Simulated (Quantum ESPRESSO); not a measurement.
# Si K ELNES/XANES of SiO2 (Quartz, P3_121) from DFT, part 4 of 4

Aim: the near-edge shape at the Si K edge of SiO2 (Quartz, P3_121), and what the core hole does to it.

Quantum ESPRESSO 7.5; X-ray absorption near-edge structure, plane-wave PAW PBE, one-electron final states by a Lanczos continued fraction.

So far. Step 8 (Spectrum with FCH, Si atom 1): Main maxima below 24 eV (height): 2.9 eV (4.65), 6.5 eV (0.67), 9.4 eV (0.96) and 20.1 eV (1.13).  Step 8 (Spectrum with FCH, Si atom 1): The hole costs E(hole) − E(ground) = 1848.66 eV, and the lowest empty level of the hole cell lies at 8.01 eV, which puts the zero at 1856.67 eV. One term is added: -14.97 eV, since the hole is spin-paired here and a spin-polarised one costs that much less in the free atom (computed apart). The photon energy is then 1841.70 eV.

### Step 12. Cell with XCH, Si atom 1

Level of this step: plane-wave PAW DFT, PBE, scalar-relativistic, self-consistent field (Quantum ESPRESSO).

The holes are 4.9 Å apart. The excited electron is kept in the cell, where it fills the lowest empty states and screens the hole.

Changed against the first core-hole run: core hole to XCH.

File scf.in:

```
&control
   calculation='scf', prefix='x', pseudo_dir='../pp', outdir='tmp', tprnfor=.true.
/
&system
   ibrav=0, nat=9, ntyp=3, nbnd=30
   ecutwfc=47, ecutrho=360
   occupations='smearing', smearing='gaussian', degauss=0.003
/
&electrons
   conv_thr=9.0e-08, electron_maxstep=120
   mixing_beta=0.5
/
ATOMIC_SPECIES
Si0 1.0 Si.pbe-nl-kjpaw-1sch.UPF
Si 1.0 Si.pbe-nl-kjpaw.UPF
O 1.0 O.pbe-n-kjpaw.UPF
CELL_PARAMETERS angstrom
  2.45790000 -4.25720768 0.00000000
  -2.45790000 -4.25720768 0.00000000
  0.00000000 0.00000000 -5.40910000
ATOMIC_POSITIONS crystal
Si0  0.00000000 0.53030000 0.00000000
Si   0.46970000 0.00000000 0.33333333
Si   0.53030000 0.46970000 0.66666667
O    0.58580000 0.14620000 0.54766667
O    0.14620000 0.26800000 0.21433333
O    0.26800000 0.58580000 0.88100000
O    0.41420000 0.73200000 0.45233333
O    0.85380000 0.41420000 0.78566667
O    0.73200000 0.85380000 0.11900000
K_POINTS automatic
4 4 4 0 0 0
```

The run is started by

```console
OMP_NUM_THREADS=1 mpirun --oversubscribe --bind-to none -np 8 pw.x -nk 8 -in scf.in > scf.out
```

The program printed:

```text
     [... banner and references ...]
[banner, memory and clock lines left out]
using ibrav=0 with symmetry is DISCOURAGED, use correct ibrav instead

     G-vector sticks info

     bravais-lattice index     =            0
     lattice parameter (alat)  =       9.2895  a.u.
     unit-cell volume          =     763.9073 (a.u.)^3
     number of atoms/cell      =            9
     number of atomic types    =            3
     number of electrons       =        49.00
     number of Kohn-Sham states=           30
     kinetic-energy cutoff     =      47.0000  Ry
     charge density cutoff     =     360.0000  Ry
     scf convergence threshold =      9.0E-08
     mixing beta               =       0.5000
     number of iterations used =            8  plain     mixing
     Exchange-correlation= SLA  PW   PBX  PBC
                           (   1   4   3   4   0   0   0)

     celldm(1)=   9.289516  celldm(2)=   0.000000  celldm(3)=   0.000000
     celldm(4)=   0.000000  celldm(5)=   0.000000  celldm(6)=   0.000000

     crystal axes: (cart. coord. in units of alat)
               a(1) = (   0.500000  -0.866025   0.000000 )
               a(2) = (  -0.500000  -0.866025   0.000000 )
               a(3) = (   0.000000   0.000000  -1.100350 )

     reciprocal axes: (cart. coord. in units 2 pi/alat)
               b(1) = (  1.000000 -0.577350  0.000000 )
               b(2) = ( -1.000000 -0.577350 -0.000000 )
               b(3) = (  0.000000 -0.000000 -0.908802 )

     PseudoPot. #1 for Si:     Pseudo is Projector augmented-wave + core cor, Zval =  5.0

     PseudoPot. #2 for Si:     Pseudo is Projector augmented-wave + core cor, Zval =  4.0

[...]
total energy              =    -387.58524641 Ry
     estimated scf accuracy    <       0.00000009 Ry

     iteration # 17     ecut=    47.00 Ry     beta= 0.50
     Davidson diagonalization with overlap
     ethr =  1.84E-10,  avg # of iterations =  2.6

     End of self-consistent calculation

          k = 0.0000-0.0000 0.0000 (  4145 PWs)   bands (ev):

   -17.5344 -15.8974 -15.3488 -15.3129 -15.2736 -14.3357  -7.2922  -5.9898
    -3.9586  -3.7149  -3.3626  -2.4755  -0.7118  -0.4430  -0.3424  -0.1722
     0.7873   0.9584   0.9928   1.2648   1.5234   1.7756   2.0228   2.3925
     8.0319  10.6097  10.8531  11.0058  11.6221  12.4941

     [... bands of 23 further k-points ...]

     the Fermi energy is     9.7334 ev

!    total energy              =    -387.58524643 Ry
     total all-electron energy =     -2507.717632 Ry
     estimated scf accuracy    <          1.4E-09 Ry
     smearing contrib. (-TS)   =      -0.00028133 Ry
     internal energy E=F+TS    =    -387.58496510 Ry

     The total energy is F=E-TS. E is the sum of the following terms:
     one-electron contribution =    -103.01421578 Ry
     hartree contribution      =      79.31571754 Ry
     xc contribution           =     -60.80957691 Ry
     ewald contribution        =    -142.50334689 Ry
     one-center paw contrib.   =    -160.57354307 Ry

     convergence has been achieved in  17 iterations

     Forces acting on atoms (cartesian axes, Ry/au):

     atom    1 type  1   force =     0.00458437    0.00794036    0.00000000
     atom    2 type  2   force =     0.01221692    0.00719781   -0.05462082
     atom    3 type  2   force =     0.00012502    0.01417907    0.05462082
[...]
atom    8 type  3   force =     0.04927089   -0.04558354   -0.02305615
     atom    9 type  3   force =     0.02927885   -0.02869916    0.04610096

     Total force =     0.158122     Total SCF correction =     0.000040

     XML data file, charge density, pseudopotentials, collected wavefunctions
```

The job ended after 51 s (8 MPI ranks of Arm Neoverse N1, shared host; peak memory 0.13 GiB; 6.8 min of CPU time).

Energy with the hole: -34119.236 eV, cores included.

### Step 13. Spectrum with XCH, Si atom 1

Changed against the first core-hole run: core hole to XCH.

File xspectra.in:

```
&input_xspectra
   calculation='xanes_dipole', edge='K'
   prefix='x', outdir='tmp', xiabs=1, xe0=5.3281
   xonly_plot=.false., x_save_file='xanes.sav'
   xniter=3000, xcheck_conv=20, xerror=0.005
   xcoordcrys=.false., xepsilon(1)=1, xepsilon(2)=0, xepsilon(3)=0
/
&plot
   xnepoint=413, xemin=-10, xemax=45, terminator=.true., cut_occ_states=.true.
   xgamma=0.4
/
&pseudos
   filecore='../Si.wfc'
/
&cut_occ
   cut_desmooth=0.1, cut_stepl=0.05, cut_stepu=0.05, cut_ierror=1e-5
/
5 5 4 0 0 0
```

The run is started by

```console
OMP_NUM_THREADS=1 mpirun --oversubscribe --bind-to none -np 8 xspectra.x -nk 8 -in xspectra.in > xspectra.out
```

The program printed:

```text
     [... banner and references ...]
Reading input_file

     calculation: xanes_dipole

     xepsilon  [cartesian coordinates]:   1.000000   0.000000   0.000000

     xonly_plot: FALSE
        => complete calculation: Lanczos + spectrum plot

     filecore (core-wavefunction file): ../Si.wfc

     main plot parameters:
        cut_occ_states: TRUE
        gamma_mode:  constant
        -> using xgamma [eV]:  0.40
        xemin [eV]: -10.00
        xemax [eV]:  45.00
        xnepoint:  413
        xe0 [eV]:   5.328100 (energy zero read in input file)

[...]
Results of STEP 1 successfully written in x_save_file
     x_save_file name:
     ->  xanes.sav
     x_save_file version:  2

     ... End STEP 1 ...

     ... Begin STEP 2 ...

     The spectrum is calculated using the following parameters:
        xe0 [eV]:    5.3281
        the occupied states are elimintate from the spectrum
        xemin [eV]: -10.00
        xemax [eV]:  45.00
        xnepoint:  413
        constant broadening parameter [eV]:    0.400
        Core level energy [eV]:  -1839.
         (from electron binding energy of neutral atoms in X-ray data booklet)

     Cross-section successfully written in xanes.dat

     ... End STEP 2 ...

                                END JOB XSpectra
```

Elapsed: 2.6 min, on 8 MPI ranks; peak memory 0.1 GiB; 21 min of CPU time.

| E (eV) | first run | this run |
| --- | --- | --- |
| -2.0 | 0.06 | 0.05 |
| -1.0 | 0.09 | 0.08 |
| 0.0 | 0.16 | 0.14 |
| 1.0 | 0.43 | 0.31 |
| 2.0 | 1.81 | 1.19 |
| 3.0 | 4.49 | 3.90 |
| 4.0 | 1.10 | 1.46 |
| 5.0 | 0.62 | 0.79 |
| 6.0 | 0.60 | 0.77 |
| 7.0 | 0.57 | 0.64 |
| 8.0 | 0.57 | 0.65 |
| 9.0 | 0.86 | 0.97 |
| 10.0 | 0.86 | 0.86 |
| 11.0 | 0.76 | 0.82 |
| 12.0 | 0.80 | 0.82 |
| 13.0 | 0.80 | 0.86 |
| 14.0 | 0.78 | 0.78 |
| 15.0 | 0.79 | 0.75 |
| 16.0 | 0.81 | 0.81 |
| 17.0 | 0.86 | 0.84 |
| 18.0 | 0.95 | 0.95 |
| 19.0 | 1.12 | 1.12 |
| 20.0 | 1.13 | 1.18 |
| 21.0 | 0.96 | 1.08 |
| 22.0 | 0.84 | 0.97 |
| 23.0 | 0.72 | 0.82 |
| 24.0 | 0.64 | 0.70 |
| 25.0 | 0.65 | 0.73 |
| 26.0 | 0.60 | 0.65 |
| 27.0 | 0.54 | 0.60 |
| 28.0 | 0.52 | 0.57 |
| 29.0 | 0.49 | 0.53 |
| 30.0 | 0.44 | 0.47 |
| 31.0 | 0.38 | 0.39 |
| 32.0 | 0.40 | 0.42 |

Against the first run the r.m.s. difference is 21 %. A shift of +0.2 eV leaves 11 %. The highest intensity below 16 eV goes from 2.9 eV (4.65) to 3.0 eV (3.92).

The photon energy of the zero moves by +1.14 eV.

### Step 14. What the core hole does

Both curves are counted from their own zero, so only the shift of weight within the empty states shows.

| E (eV) | no hole | FCH |
| --- | --- | --- |
| -2.0 | 0.03 | 0.06 |
| -1.0 | 0.04 | 0.09 |
| 0.0 | 0.06 | 0.16 |
| 1.0 | 0.11 | 0.43 |
| 2.0 | 0.26 | 1.81 |
| 3.0 | 0.90 | 4.49 |
| 4.0 | 1.59 | 1.10 |
| 5.0 | 1.44 | 0.62 |
| 6.0 | 1.34 | 0.60 |
| 7.0 | 0.97 | 0.57 |
| 8.0 | 0.85 | 0.57 |
| 9.0 | 1.26 | 0.86 |
| 10.0 | 1.15 | 0.86 |
| 11.0 | 1.09 | 0.76 |
| 12.0 | 1.07 | 0.80 |
| 13.0 | 1.07 | 0.80 |
| 14.0 | 0.98 | 0.78 |
| 15.0 | 1.05 | 0.79 |
| 16.0 | 0.99 | 0.81 |
| 17.0 | 0.91 | 0.86 |
| 18.0 | 0.92 | 0.95 |
| 19.0 | 1.13 | 1.12 |
| 20.0 | 1.36 | 1.13 |
| 21.0 | 1.29 | 0.96 |
| 22.0 | 1.49 | 0.84 |
| 23.0 | 1.48 | 0.72 |
| 24.0 | 1.30 | 0.64 |
| 25.0 | 1.30 | 0.65 |
| 26.0 | 1.41 | 0.60 |
| 27.0 | 1.38 | 0.54 |
| 28.0 | 1.27 | 0.52 |
| 29.0 | 1.14 | 0.49 |
| 30.0 | 1.01 | 0.44 |
| 31.0 | 0.75 | 0.38 |
| 32.0 | 0.74 | 0.40 |

With each curve scaled to its own mean, the area from −2 to 6 eV with the hole is 8.8 against 5.2, and the centre of weight from −1 to 20 eV moves by -1.8 eV: the hole pulls the absorber's empty states down.

### Step 15. Runs not followed above

These runs aren't followed: redraws of a spectrum that repeat one shown, runs with a planted fault or a state judged unsound, or a program's part that gave no sound spectrum.

| program | step | status | elapsed |
| --- | --- | --- | --- |
| Quantum ESPRESSO | spectrum with FCH, other settings | converged | 80 s |

### Step 16. What came out

```
absorber and edge                               : Si K, atom 1 of the ground-state input (counted from 1)
surroundings                                    : 4 O at 1.61 Å (tetrahedral, site symmetry 2)
highest intensity below 16 eV                   : 2.9 eV above the zero, height 4.65
photon energy of the zero, with the added terms : 1841.7 eV (raw 1856.7 eV; uncertain by a few eV)
```

What this shows: The Si K edge of atom 1, with 4 O at 1.61 Å (tetrahedral, site symmetry 2), has its highest intensity of the first 16 eV at 2.9 eV above the zero, near 1845 eV in photon energy (uncertain by a few eV), 4.6 times the mean level of the first 20 eV (Lorentzian half width 0.4 eV). With each curve scaled to its own mean, the area from −2 to 6 eV with the hole is 8.8 against 5.2, and the centre of weight from −1 to 20 eV moves by -1.8 eV: the hole pulls the absorber's empty states down. Changing the core hole to XCH alters the shape by 21 % r.m.s., a modest effect on the whole. At the Si K edge of atom 1 polarisation matters most near 3.3 eV, where the curves differ by 1.2 on this scale. The holes are only 4.9 Å apart, so the shape is probably not converged with cell size; no larger cell was run here. The structure is a published determination, not relaxed.

[Banner, clock and machine lines of the logs are left out without a mark of their own.]

[Logs are printed without paths, hosts, clocks, repeated set-up lines and the standing remarks that a program may print on its own settings, such as how far it seeks lower states.]

[Hosts, paths, dates, database ids (printed as entryN), source tags and the programs' standing remarks are cut or masked in the printed files.]

[Lists of maxima count a maximum above −3 eV only where it reaches 4 % of the highest in the window and stands out from its surroundings by 2 % of it (1.5 % where it reaches 55 %); shoulders and weaker maxima are passed over, and of the rest the first, up to two pre-edge ones and the few strongest are named.]
